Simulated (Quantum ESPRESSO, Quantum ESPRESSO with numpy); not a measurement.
## Al2O3: Seebeck coefficient, 900 K against p-type doping, fitted and tested on a withheld row

System: Al2O3, 4 Al and 6 O in the cell, space group Cmc2_1. Cell as run: a = 5.592, b = 5.592, c = 4.946 Å, angles 90.0, 90.0, 59.3°, 10 atoms. From the study “Al2O3: band edges, effective masses and transport”.

Method: DFT PBEsol, scalar-relativistic, plane waves, GBRV ultrasoft pseudopotentials (Quantum ESPRESSO 7.5). Settings shared by all rows: cutoff 45 Ry. Semilocal functionals usually give gaps that are too small, and light masses that are too light along with them.

Mean of the diagonal.

Results; the value marked ? is withheld:

| p-type doping (cm⁻³) | Seebeck coefficient, 900 K (μV/K) |
| --- | --- |
| 1.000e17 | 1070.2 |
| 1.000e18 | 871.8 |
| 3.000e18 | 777.1 |
| 1.000e19 | 673.3 |
| 3.000e19 | 578.6 |
| 1.000e20 | 474.8 |
| 3.000e20 | ? |
| 1.000e21 | 275.4 |

Fit the rows given and predict the Seebeck coefficient, 900 K at p-type doping = 3.000e20 cm⁻³.

**Law.** For a non-degenerate semiconductor the Seebeck coefficient moves by (k/e) ln 10 = 198 μV/K for each decade of carriers, a straight line in log10 n. Only rows with |S| over 200 μV/K (a picked bound, near the onset of degeneracy) and past any maximum of |S| are used. In symbols, S = c0 + c1 log10 n, with Seebeck coefficient, 900 K in μV/K.

**Fit.** Least squares on 7 rows: the means are 18.9934 for log10 n and 674.457 for the value; the sums about the means are Sxx = 10.5008 and Sxy = -2086.01. So c1 = Sxy/Sxx = -198.653 and c0 = 674.457 − c1 × 18.9934 = 4447.56.

| p-type doping (cm⁻³) | log10 n | computed | fit | computed − fit |
| --- | --- | --- | --- | --- |
| 1.000e17 | 17 | 1070.2 | 1070.46 | -0.26 |
| 1.000e18 | 18 | 871.8 | 871.81 | -0.01 |
| 3.000e18 | 18.477 | 777.1 | 777.05 | 0.05 |
| 1.000e19 | 19 | 673.3 | 673.15 | 0.15 |
| 3.000e19 | 19.477 | 578.6 | 578.40 | 0.20 |
| 1.000e20 | 20 | 474.8 | 474.50 | 0.30 |
| 1.000e21 | 21 | 275.4 | 275.85 | -0.45 |

The slope is -199 μV/K a decade, 100 % of the non-degenerate 198.

**Prediction.** At p-type doping = 3.000e20 cm⁻³, log10 n = 20.477, so the law predicts 379.74 μV/K. The computed value is 379.9 μV/K, 0.16 above the prediction (under 0.1 % of it). The row lies between fitted rows, so this is an interpolation. The miss is smaller than the rms residual of the fit, 0.25.

Measured cost of this study's runs, whether or not they are used above (Quantum ESPRESSO's pw.x, PBEsol, Al2O3, 10 atoms, cutoff 45 Ry), all on 8 MPI ranks of Arm Neoverse V1, shared host:

| run | k-mesh | dense mesh | runs | wall time |
| --- | --- | --- | --- | --- |
| SCF | 4×4×4 | – | 2 | 10 to 15 s each |
| cell relaxation | 4×4×4 | – | 1 | 2.7 min |
| states at fixed density | 8×8×8 | 8×8×8 | 1 | 30 s |
| bands at fixed density | – | – | 4 | 6.8 to 40 s each |

Each time is that of one step. Some steps read the files of earlier runs, which need not all be listed here.

[Hosts, paths, dates, database ids (printed as entryN), source tags and the programs' standing remarks are cut or masked in the printed files.]
